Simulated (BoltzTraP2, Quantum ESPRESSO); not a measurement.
# Carriers in AlAs, part 3 of 4

Aim: where do the bands of AlAs have their extrema, how heavy are electrons and holes, and what Seebeck coefficient follows?

Quantum ESPRESSO 7.5; DFT PBE, scalar-relativistic, plane waves, PseudoDojo norm-conserving pseudopotentials.

So far, gap on the ground-state mesh (eV): step 2 (a first look on a coarse mesh) 1.44; step 3 (ground state) 1.44.

### Step 4. Bands over the whole zone

Transport needs the bands over the whole zone. They are solved at fixed density on 20×20×20 points, with empty bands.

nscf.in

```
&CONTROL
  verbosity = 'high'
  calculation = 'nscf'
  prefix      = 'x'
  outdir      = './tmp'
  pseudo_dir  = './pseudo'
/
&SYSTEM
  nbnd = 17
  ibrav       = 0
  nat         = 2
  ntyp        = 2
  ecutwfc     = 84.0
  occupations = 'fixed'
/
&ELECTRONS
  diago_full_acc = .true.
  diago_thr_init = 1.0d-9
  conv_thr         = 1.0d-12
  mixing_beta      = 0.7
  electron_maxstep = 100
/
ATOMIC_SPECIES
 Al     26.9815  Al.upf
 As     74.9216  As.upf
CELL_PARAMETERS angstrom
     0.000000000    2.830400000    2.830400000
     2.830400000    0.000000000    2.830400000
     2.830400000    2.830400000    0.000000000
ATOMIC_POSITIONS crystal
 Al     0.000000000   0.000000000   0.000000000
 As     0.750000000   0.750000000   0.750000000
K_POINTS automatic
 20 20 20 0 0 0
```

Run with:

```
> OMP_NUM_THREADS=1 mpirun -n 8 pw.x -nk 8 -in nscf.in > nscf.out
```

The program printed:

```text
[banner, memory and clock lines left out]
Program PWSCF v.7.5

     Atomic positions and unit cell read from directory:
     ./tmp/x.save/

     Message from routine setup:
     using ibrav=0 with symmetry is DISCOURAGED, use correct ibrav instead

     G-vector sticks info

     bravais-lattice index     =            0
     lattice parameter (alat)  =       7.5642  a.u.
     unit-cell volume          =     306.0343 (a.u.)^3
     number of atoms/cell      =            2
     number of atomic types    =            2
     number of electrons       =        18.00
     number of Kohn-Sham states=           17
     kinetic-energy cutoff     =      84.0000  Ry
     charge density cutoff     =     336.0000  Ry
     Exchange-correlation= PBE
                           (   1   4   3   4   0   0   0)

     celldm(1)=   7.564177  celldm(2)=   0.000000  celldm(3)=   0.000000
     celldm(4)=   0.000000  celldm(5)=   0.000000  celldm(6)=   0.000000

     crystal axes: (cart. coord. in units of alat)
               a(1) = (   0.000000   0.707107   0.707107 )
               a(2) = (   0.707107   0.000000   0.707107 )
               a(3) = (   0.707107   0.707107   0.000000 )

     reciprocal axes: (cart. coord. in units 2 pi/alat)
               b(1) = ( -0.707107  0.707107  0.707107 )
               b(2) = (  0.707107 -0.707107  0.707107 )
               b(3) = (  0.707107  0.707107 -0.707107 )

     PseudoPot. # 1 for Al read from file:
     ./pseudo/Al.upf
     Pseudo is Norm-conserving + core correction, Zval =  3.0
     Using radial grid of 1876 points,  6 beta functions with:
                l(1) =   0
                l(2) =   0
                l(3) =   1
                l(4) =   1
                l(5) =   2
                l(6) =   2

     PseudoPot. # 2 for As read from file:
     ./pseudo/As.upf
     Pseudo is Norm-conserving + core correction, Zval = 15.0
     Using radial grid of 1358 points,  6 beta functions with:
                l(1) =   0
                l(2) =   0
                l(3) =   1
                l(4) =   1
                l(5) =   2
                l(6) =   2

     atomic species   valence    mass     pseudopotential
     Al                3.00    26.98150     Al( 1.00)
     As               15.00    74.92160     As( 1.00)

     24 Sym. Ops. (no inversion) found

   Cartesian axes

     site n.     atom                  positions (alat units)
         1        Al     tau(   1) = (   0.0000000   0.0000000   0.0000000  )
         2        As     tau(   2) = (   1.0606602   1.0606602   1.0606602  )

   Crystallographic axes

     site n.     atom                  positions (cryst. coord.)
         1        Al     tau(   1) = (  0.0000000  0.0000000  0.0000000  )
         2        As     tau(   2) = (  0.7500000  0.7500000  0.7500000  )

     number of k points=   256
                       cart. coord. in units 2pi/alat
        k(    1) = (   0.0000000   0.0000000   0.0000000), wk =   0.0002500
        k(    2) = (   0.0353553   0.0353553  -0.0353553), wk =   0.0020000
        k(    3) = (   0.0707107   0.0707107  -0.0707107), wk =   0.0020000
        k(    4) = (   0.1060660   0.1060660  -0.1060660), wk =   0.0020000
        k(    5) = (   0.1414214   0.1414214  -0.1414214), wk =   0.0020000
        k(    6) = (   0.1767767   0.1767767  -0.1767767), wk =   0.0020000
        [...]

                       cryst. coord.
        k(    1) = (   0.0000000   0.0000000   0.0000000), wk =   0.0002500
        k(    2) = (  -0.0000000  -0.0000000   0.0500000), wk =   0.0020000
        k(    3) = (  -0.0000000  -0.0000000   0.1000000), wk =   0.0020000
        k(    4) = (   0.0000000   0.0000000   0.1500000), wk =   0.0020000
        k(    5) = (  -0.0000000  -0.0000000   0.2000000), wk =   0.0020000
        k(    6) = (   0.0000000   0.0000000   0.2500000), wk =   0.0020000
        [...]

     Dense  grid:    31879 G-vectors     FFT dimensions: (  45,  45,  45)

     Dynamical RAM for                 wfc:       1.03 MB

     Dynamical RAM for     wfc (w. buffer):       1.03 MB

     Dynamical RAM for           str. fact:       0.97 MB

     Dynamical RAM for           local pot:       0.00 MB

     Dynamical RAM for          nlocal pot:       2.19 MB

     Dynamical RAM for                qrad:       2.94 MB

     Dynamical RAM for          rho,v,vnew:       3.54 MB

     Dynamical RAM for           G-vectors:       2.07 MB

     Dynamical RAM for          h,s,v(r/c):       0.05 MB

     Dynamical RAM for          <psi|beta>:       0.01 MB

     Dynamical RAM for                 psi:       2.06 MB

     Dynamical RAM for                hpsi:       2.06 MB

     Dynamical RAM for      wfcinit/wfcrot:       2.07 MB

     The potential is recalculated from file :
     ./tmp/x.save/charge-density

     Starting wfcs are   13 randomized atomic wfcs +    4 random wfcs

     Band Structure Calculation
     Davidson diagonalization with overlap

     Computing kpt #:     1  of    32 on this pool

     Computing kpt #:     2  of    32 on this pool

     Computing kpt #:     3  of    32 on this pool

     Computing kpt #:     4  of    32 on this pool

     Computing kpt #:     5  of    32 on this pool

     Computing kpt #:     6  of    32 on this pool

     Computing kpt #:     7  of    32 on this pool

     Computing kpt #:     8  of    32 on this pool

     Computing kpt #:     9  of    32 on this pool

     Computing kpt #:    10  of    32 on this pool

     Computing kpt #:    11  of    32 on this pool

     Computing kpt #:    12  of    32 on this pool

     Computing kpt #:    13  of    32 on this pool

     Computing kpt #:    14  of    32 on this pool

     Computing kpt #:    15  of    32 on this pool

     Computing kpt #:    16  of    32 on this pool

[...]
Computing kpt #:    25  of    32 on this pool

     Computing kpt #:    26  of    32 on this pool

     Computing kpt #:    27  of    32 on this pool

     Computing kpt #:    28  of    32 on this pool

     Computing kpt #:    29  of    32 on this pool

     Computing kpt #:    30  of    32 on this pool

     Computing kpt #:    31  of    32 on this pool

     Computing kpt #:    32  of    32 on this pool

     ethr =  1.00E-09,  avg # of iterations = 35.5

     End of band structure calculation

          k = 0.0000 0.0000 0.0000 (  3943 PWs)   bands (ev):

   -27.9588 -27.9588 -27.9588 -27.9475 -27.9475  -5.3694   6.5003   6.5003
     6.5003   8.5463  10.7973  10.7973  10.7973  15.3944  15.5478  15.5478
    17.9643

          k = 0.0354 0.0354-0.0354 (  3927 PWs)   bands (ev):

   -27.9588 -27.9587 -27.9587 -27.9475 -27.9475  -5.3447   6.1673   6.4718
     6.4718   8.7988  10.8247  10.8491  10.8491  15.3964  15.3964  15.5366
    17.8229

          k = 0.0707 0.0707-0.0707 (  3939 PWs)   bands (ev):

   -27.9587 -27.9587 -27.9587 -27.9475 -27.9475  -5.2712   5.4673   6.3929
     6.3929   9.1845  10.9891  10.9891  11.0024  15.0877  15.0877  15.9074
    17.5307

          k = 0.1061 0.1061-0.1061 (  3966 PWs)   bands (ev):

   -27.9587 -27.9586 -27.9586 -27.9475 -27.9475  -5.1513   4.6728   6.2798
     6.2798   9.3302  11.1732  11.1732  11.4803  14.8186  14.8186  16.2468
    17.4446

     [... levels at further points cut ...]
          k =-0.7071 0.3536 0.0000 (  3996 PWs)   bands (ev):

   -27.9584 -27.9580 -27.9569 -27.9477 -27.9470  -3.3742   1.4191   3.3264
     3.6795  10.8318  12.1486  12.2104  12.5722  17.1079  18.8787  19.1055
    20.5123

     highest occupied, lowest unoccupied level (ev):     6.5003    7.9396

     XML data file, pseudopotentials, collected wavefunctions
```

Run time: 73 s. Hardware: 8 MPI ranks of Arm Neoverse N1, shared host; peak memory 0.08 GiB; 8.4 min of CPU time.

This step gave:

- gap on the band mesh: 1.439 eV

### Step 5. Effective masses

The curvature is taken from levels at small steps around each extremum, in 13 directions and at two step lengths.

bands.in, as its differences from nscf.in of step 4:

```diff
@@ -2,3 +2,3 @@
   verbosity = 'high'
-  calculation = 'nscf'
+  calculation = 'bands'
   prefix      = 'x'
@@ -32,3 +32,12 @@
  As     0.750000000   0.750000000   0.750000000
-K_POINTS automatic
- 20 20 20 0 0 0
+K_POINTS crystal
+ 212
+   0.000000000 -0.500000000 -0.500000000 1
+   0.000000000 -0.481981114 -0.481981114 1
+   0.018018886 -0.500000000 -0.481981114 1
+   0.018018886 -0.481981114 -0.500000000 1
+   0.012741277 -0.487258723 -0.474517447 1
+  -0.012741277 -0.487258723 -0.500000000 1
+   0.012741277 -0.474517447 -0.487258723 1
+  -0.012741277 -0.500000000 -0.487258723 1
+      [... 204 more points cut here ...]
```

Run with:

```
> OMP_NUM_THREADS=1 mpirun -n 8 pw.x -nk 8 -in bands.in > bands.out
```

The program printed:

```text
[banner, memory and clock lines left out]
Program PWSCF v.7.5

     Atomic positions and unit cell read from directory:
     ./tmp/x.save/

     Message from routine setup:
     using ibrav=0 with symmetry is DISCOURAGED, use correct ibrav instead

     G-vector sticks info

     bravais-lattice index     =            0
     lattice parameter (alat)  =       7.5642  a.u.
     unit-cell volume          =     306.0343 (a.u.)^3
     number of atoms/cell      =            2
     number of atomic types    =            2
     number of electrons       =        18.00
     number of Kohn-Sham states=           17
     kinetic-energy cutoff     =      84.0000  Ry
     charge density cutoff     =     336.0000  Ry
     Exchange-correlation= PBE
                           (   1   4   3   4   0   0   0)

     celldm(1)=   7.564177  celldm(2)=   0.000000  celldm(3)=   0.000000
     celldm(4)=   0.000000  celldm(5)=   0.000000  celldm(6)=   0.000000

     crystal axes: (cart. coord. in units of alat)
               a(1) = (   0.000000   0.707107   0.707107 )
               a(2) = (   0.707107   0.000000   0.707107 )
               a(3) = (   0.707107   0.707107   0.000000 )

     reciprocal axes: (cart. coord. in units 2 pi/alat)
               b(1) = ( -0.707107  0.707107  0.707107 )
               b(2) = (  0.707107 -0.707107  0.707107 )
               b(3) = (  0.707107  0.707107 -0.707107 )

     PseudoPot. # 1 for Al read from file:
     ./pseudo/Al.upf
     Pseudo is Norm-conserving + core correction, Zval =  3.0
     Using radial grid of 1876 points,  6 beta functions with:
                l(1) =   0
                l(2) =   0
                l(3) =   1
                l(4) =   1
                l(5) =   2
                l(6) =   2

     PseudoPot. # 2 for As read from file:
     ./pseudo/As.upf
     Pseudo is Norm-conserving + core correction, Zval = 15.0
     Using radial grid of 1358 points,  6 beta functions with:
                l(1) =   0
                l(2) =   0
                l(3) =   1
                l(4) =   1
                l(5) =   2
                l(6) =   2

     atomic species   valence    mass     pseudopotential
     Al                3.00    26.98150     Al( 1.00)
     As               15.00    74.92160     As( 1.00)

     24 Sym. Ops. (no inversion) found

   Cartesian axes

     site n.     atom                  positions (alat units)
         1        Al     tau(   1) = (   0.0000000   0.0000000   0.0000000  )
         2        As     tau(   2) = (   1.0606602   1.0606602   1.0606602  )

   Crystallographic axes

     site n.     atom                  positions (cryst. coord.)
         1        Al     tau(   1) = (  0.0000000  0.0000000  0.0000000  )
         2        As     tau(   2) = (  0.7500000  0.7500000  0.7500000  )

     number of k points=   212
                       cart. coord. in units 2pi/alat
        k(    1) = (  -0.7071068   0.0000000   0.0000000), wk =   0.0094340
        k(    2) = (  -0.6816242  -0.0000000   0.0000000), wk =   0.0094340
        k(    3) = (  -0.7071068   0.0254826  -0.0000000), wk =   0.0094340
        k(    4) = (  -0.7071068  -0.0000000   0.0254826), wk =   0.0094340
        k(    5) = (  -0.6890879   0.0180189   0.0000000), wk =   0.0094340
        k(    6) = (  -0.6890879  -0.0180189   0.0000000), wk =   0.0094340
        [...]

                       cryst. coord.
        k(    1) = (   0.0000000  -0.5000000  -0.5000000), wk =   0.0094340
        k(    2) = (  -0.0000000  -0.4819811  -0.4819811), wk =   0.0094340
        k(    3) = (   0.0180189  -0.5000000  -0.4819811), wk =   0.0094340
        k(    4) = (   0.0180189  -0.4819811  -0.5000000), wk =   0.0094340
        k(    5) = (   0.0127413  -0.4872587  -0.4745174), wk =   0.0094340
        k(    6) = (  -0.0127413  -0.4872587  -0.5000000), wk =   0.0094340
        [...]

     Dense  grid:    31879 G-vectors     FFT dimensions: (  45,  45,  45)

     Dynamical RAM for                 wfc:       1.03 MB

     Dynamical RAM for     wfc (w. buffer):       1.03 MB

     Dynamical RAM for           str. fact:       0.97 MB

     Dynamical RAM for           local pot:       0.00 MB

     Dynamical RAM for          nlocal pot:       2.19 MB

     Dynamical RAM for                qrad:       2.94 MB

     Dynamical RAM for          rho,v,vnew:       3.54 MB

     Dynamical RAM for           G-vectors:       2.07 MB

     Dynamical RAM for          h,s,v(r/c):       0.05 MB

     Dynamical RAM for          <psi|beta>:       0.01 MB

     Dynamical RAM for                 psi:       2.06 MB

     Dynamical RAM for                hpsi:       2.06 MB

     Dynamical RAM for      wfcinit/wfcrot:       2.07 MB

     The potential is recalculated from file :
     ./tmp/x.save/charge-density

     Starting wfcs are   13 randomized atomic wfcs +    4 random wfcs

     Band Structure Calculation
     Davidson diagonalization with overlap

     Computing kpt #:     1  of    27 on this pool

     Computing kpt #:     2  of    27 on this pool

     Computing kpt #:     3  of    27 on this pool

     Computing kpt #:     4  of    27 on this pool

     Computing kpt #:     5  of    27 on this pool

     Computing kpt #:     6  of    27 on this pool

     Computing kpt #:     7  of    27 on this pool

     Computing kpt #:     8  of    27 on this pool

     Computing kpt #:     9  of    27 on this pool

     Computing kpt #:    10  of    27 on this pool

     Computing kpt #:    11  of    27 on this pool

     Computing kpt #:    12  of    27 on this pool

     Computing kpt #:    13  of    27 on this pool

     Computing kpt #:    14  of    27 on this pool

     Computing kpt #:    15  of    27 on this pool

     Computing kpt #:    16  of    27 on this pool

[...]
Computing kpt #:    20  of    27 on this pool

     Computing kpt #:    21  of    27 on this pool

     Computing kpt #:    22  of    27 on this pool

     Computing kpt #:    23  of    27 on this pool

     Computing kpt #:    24  of    27 on this pool

     Computing kpt #:    25  of    27 on this pool

     Computing kpt #:    26  of    27 on this pool

     Computing kpt #:    27  of    27 on this pool

     ethr =  1.00E-09,  avg # of iterations = 48.7

     End of band structure calculation

          k =-0.7071 0.0000 0.0000 (  3984 PWs)   bands (ev):

   -27.9595 -27.9569 -27.9569 -27.9481 -27.9466  -3.4060   1.0769   4.3289
     4.3289   7.9396   8.8039  16.8278  16.8278  18.2555  19.1645  19.1645
    19.5826

          k =-0.6816-0.0000 0.0000 (  3984 PWs)   bands (ev):

   -27.9595 -27.9569 -27.9569 -27.9481 -27.9466  -3.4166   1.0929   4.3334
     4.3334   7.9468   8.8120  16.7762  16.7762  18.1841  19.2201  19.2201
    19.4805

          k =-0.7071 0.0255-0.0000 (  3984 PWs)   bands (ev):

   -27.9595 -27.9569 -27.9569 -27.9481 -27.9466  -3.4056   1.0804   4.3145
     4.3180   7.9652   8.8302  16.7541  16.8197  18.1272  19.1075  19.1234
    19.7790

          k =-0.7071-0.0000 0.0255 (  3984 PWs)   bands (ev):

   -27.9595 -27.9569 -27.9569 -27.9481 -27.9466  -3.4056   1.0804   4.3145
     4.3180   7.9652   8.8302  16.7541  16.8197  18.1272  19.1075  19.1234
    19.7790

     [... levels at further points cut ...]
          k = 0.0110-0.0110-0.0110 (  3939 PWs)   bands (ev):

   -27.9588 -27.9588 -27.9588 -27.9475 -27.9475  -5.3670   6.4635   6.4975
     6.4975   8.5758  10.7992  10.8025  10.8025  15.4086  15.5314  15.5314
    17.9493

     XML data file, pseudopotentials, collected wavefunctions
```

The job ended after 67 s (8 MPI ranks; peak memory 0.08 GiB; 7.8 min of CPU time).

This step gave:

```yaml
gap: 1.439 eV
least_direct_gap_at_the_extrema: 2.046 eV
```

Principal masses from central differences at 0.008 and 0.03 1/Å; none where several bands meet, where no mass tensor could be fitted or where the gap at the point is too small for a parabola; 0.04 and 0.08 1/Å away from Γ, where the plane-wave count jumps with k. Band extrema:

| band | point | k1 | k2 | k3 | valleys in the zone | degeneracy | E - E_VBM (eV) | direct gap there (eV) | m1 (m_e) | m2 (m_e) | m3 (m_e) | DOS mass of one valley (m_e) | conductivity mass (m_e) | non-parabolicity (1/eV) |
| --- | --- | --- | --- | --- | --- | --- | --- | --- | --- | --- | --- | --- | --- | --- |
| conduction | X | 0 | -0.5 | -0.5 | 3 | 1 | 1.439 | 3.611 | 0.242 | 0.242 | 0.838 | 0.366 | 0.317 | - |
| conduction | Γ | 0 | 0 | 0 | 1 | 1 | 2.046 | 2.046 | 0.114 | 0.114 | 0.114 | 0.114 | 0.114 | 0.63 |
| conduction | L | 0 | 0 | -0.5 | 4 | 1 | 2.144 | 2.968 | 0.146 | 0.146 | 1.6 | 0.324 | 0.209 | - |
| valence | Γ | 0 | 0 | 0 | 1 | 3 | 0 | 2.046 | - | - | - | - | - | - |

Cartesian directions of the cell. Directional masses, by row:

| band | point | branch from the edge | offset from the edge (eV) | m along 100 (m_e) | m along 010 (m_e) | m along 001 (m_e) | m along 110 (m_e) | m along 101 (m_e) | m along 011 (m_e) | m along 111 (m_e) |
| --- | --- | --- | --- | --- | --- | --- | --- | --- | --- | --- |
| conduction | X | 1 | 0 | 0.853 | 0.239 | 0.239 | 0.372 | 0.372 | 0.245 | 0.318 |
| conduction | Γ | 1 | 0 | 0.114 | 0.114 | 0.114 | 0.114 | 0.114 | 0.114 | 0.114 |
| conduction | L | 1 | 0 | 0.209 | 0.209 | 0.209 | 0.369 | 0.146 | 0.146 | 0.162 |
| valence | Γ | 1 | 0 | 0.479 | 0.479 | 0.479 | 5.1 | 5.1 | 5.1 | 1.21 |
| valence | Γ | 2 | 0 | 0.479 | 0.479 | 0.479 | 0.479 | 0.479 | 0.479 | 1.21 |
| valence | Γ | 3 | 0 | 0.119 | 0.119 | 0.119 | 0.0973 | 0.0973 | 0.0973 | 0.0917 |

Band alignment, in eV, zero at the valence-band maximum:

|  | energy (eV) |
| --- | --- |
| conduction X | 1.44 |
| conduction Γ | 2.05 |
| conduction L | 2.14 |
| valence Γ | 0.00 |
| valence Γ | 0.00 |
| valence Γ | 0.00 |

The refined gap is 1.439 eV, within a few meV of the value on the ground-state mesh. The valence top is threefold here, which spin–orbit coupling would split.

(Continued in part 4 of 4.)

[Launcher and loader lines and one remark on files are left out of these logs.]

[Logs are printed without paths, hosts, clocks, repeated set-up lines and the standing remarks that a program may print on its own settings, such as how far it seeks lower states.]

[Hosts, paths, dates, database ids (printed as entryN), source tags and the programs' standing remarks are cut or masked in the printed files.]
